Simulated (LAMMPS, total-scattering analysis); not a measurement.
# 92SiO2-6TiO2-2Nd2O3 (mol %) at several temperatures, unlabelled

92SiO2-6TiO2-2Nd2O3 (mol %) (Si 30.3, Ti 1.9, Nd 1.4, O 66.4 atom %) was run from a melt by classical molecular dynamics (LAMMPS) with the Morse and Coulomb pair potential with partial charges (Pedone, Malavasi, Menziani, Cormack and Segre, J. Phys. Chem. B 110, 11780 (2006)), 1001 atoms, and sampled at 300, 900 and 1800 K. S(Q) is the Faber–Ziman total, Σ ci cj fi fj (Sij − 1)/⟨f⟩² + 1. Below 4 Å⁻¹ the partials are summed on the cell's own reciprocal vectors (from 0.26 Å⁻¹) and folded with a Gaussian of σ = 0.07 Å⁻¹; above it they are transforms of g(r) out to 12.2 Å, tapered over the last 40 %. X-rays take neutral-atom form factors, neutrons coherent lengths (Si 4.15071, Ti -3.37, Nd 7.87, O 5.8037 fm). G(r) = 4πrρ₀[g(r) − 1] carries the resolution of a Lorch-windowed transform up to 18 Å⁻¹. The patterns are simulated, not measured. The potential has fixed partial charges and no three-body term, so angles and changes of cation coordination with composition are its weak points, and some glasses come out too dense.

neutron S(Q):

| Q (Å⁻¹) | A | B | C |
| --- | --- | --- | --- |
| 1.00 | 0.30 | 0.33 | 0.31 |
| 1.25 | 0.51 | 0.54 | 0.52 |
| 1.50 | 0.98 | 1.02 | 1.00 |
| 1.75 | 1.27 | 1.18 | 1.24 |
| 2.00 | 0.80 | 0.74 | 0.78 |
| 2.25 | 0.53 | 0.52 | 0.52 |
| 2.50 | 0.47 | 0.55 | 0.52 |
| 2.75 | 1.08 | 1.05 | 1.08 |
| 3.00 | 1.10 | 1.04 | 1.11 |
| 3.25 | 0.90 | 0.91 | 0.86 |
| 3.50 | 0.80 | 0.81 | 0.83 |
| 3.75 | 0.87 | 0.81 | 0.82 |
| 4.00 | 0.78 | 0.79 | 0.78 |
| 4.25 | 0.85 | 0.87 | 0.86 |
| 4.50 | 0.94 | 1.01 | 0.97 |
| 4.75 | 1.14 | 1.20 | 1.17 |
| 5.00 | 1.46 | 1.42 | 1.45 |
| 5.25 | 1.58 | 1.45 | 1.53 |
| 5.50 | 1.38 | 1.26 | 1.33 |
| 5.75 | 1.07 | 1.02 | 1.05 |
| 6.00 | 0.86 | 0.88 | 0.87 |
| 6.25 | 0.77 | 0.80 | 0.78 |
| 6.50 | 0.72 | 0.76 | 0.74 |
| 6.75 | 0.70 | 0.76 | 0.72 |
| 7.00 | 0.72 | 0.81 | 0.76 |
| 7.25 | 0.83 | 0.90 | 0.87 |
| 7.50 | 1.01 | 1.02 | 1.02 |
| 7.75 | 1.15 | 1.10 | 1.13 |
| 8.00 | 1.20 | 1.12 | 1.17 |

Maxima of the neutron G(r), r in Å (Å⁻²): A: 1.61 (2.8), 2.62 (2.5), 4.12 (0.6), 5.01 (0.9), 7.48 (0.3), 9.33 (0.1); B: 1.61 (2.1), 2.64 (1.6), 4.14 (0.5), 5.02 (0.6), 7.47 (0.2), 9.29 (0.1); C: 1.61 (2.5), 2.63 (2.1), 4.13 (0.6), 5.02 (0.8), 7.47 (0.2), 9.41 (0.1).

**Question.** Match A to C with the temperatures and say which state each is in.

The highest of the first maxima of G(r) sinks as thermal motion grows: A 2.81, C 2.50, B 2.10. The oscillations beyond 6 Å have r.m.s. A 0.13, C 0.12, B 0.11 Å⁻².

| pattern | T (K) | state | density (g/cm³) | largest m.s.d. (Å²) | Q6 |
| --- | --- | --- | --- | --- | --- |
| A | 300 | rigid | 2.548 | 0.09 | 0.03 |
| C | 900 | rigid | 2.521 | 0.21 | 0.03 |
| B | 1800 | rigid | 2.485 | 1.52 | 0.03 |

Q6 is the global bond-order parameter: in a liquid or glass it falls as one over the root of the number of bonds (a few hundredths in 600 atoms, up to 0.15 in 64), and in a crystal it lies between about 0.1 and 0.65 by structure.

Measured cost of a run of the study that this comes from (LAMMPS, dynamics of 40614 steps in all, Nd14Ti19Si303O665, 1001 atoms): 2.5 min on 1 thread of Intel Xeon 6975P-C (Granite Rapids), shared host.
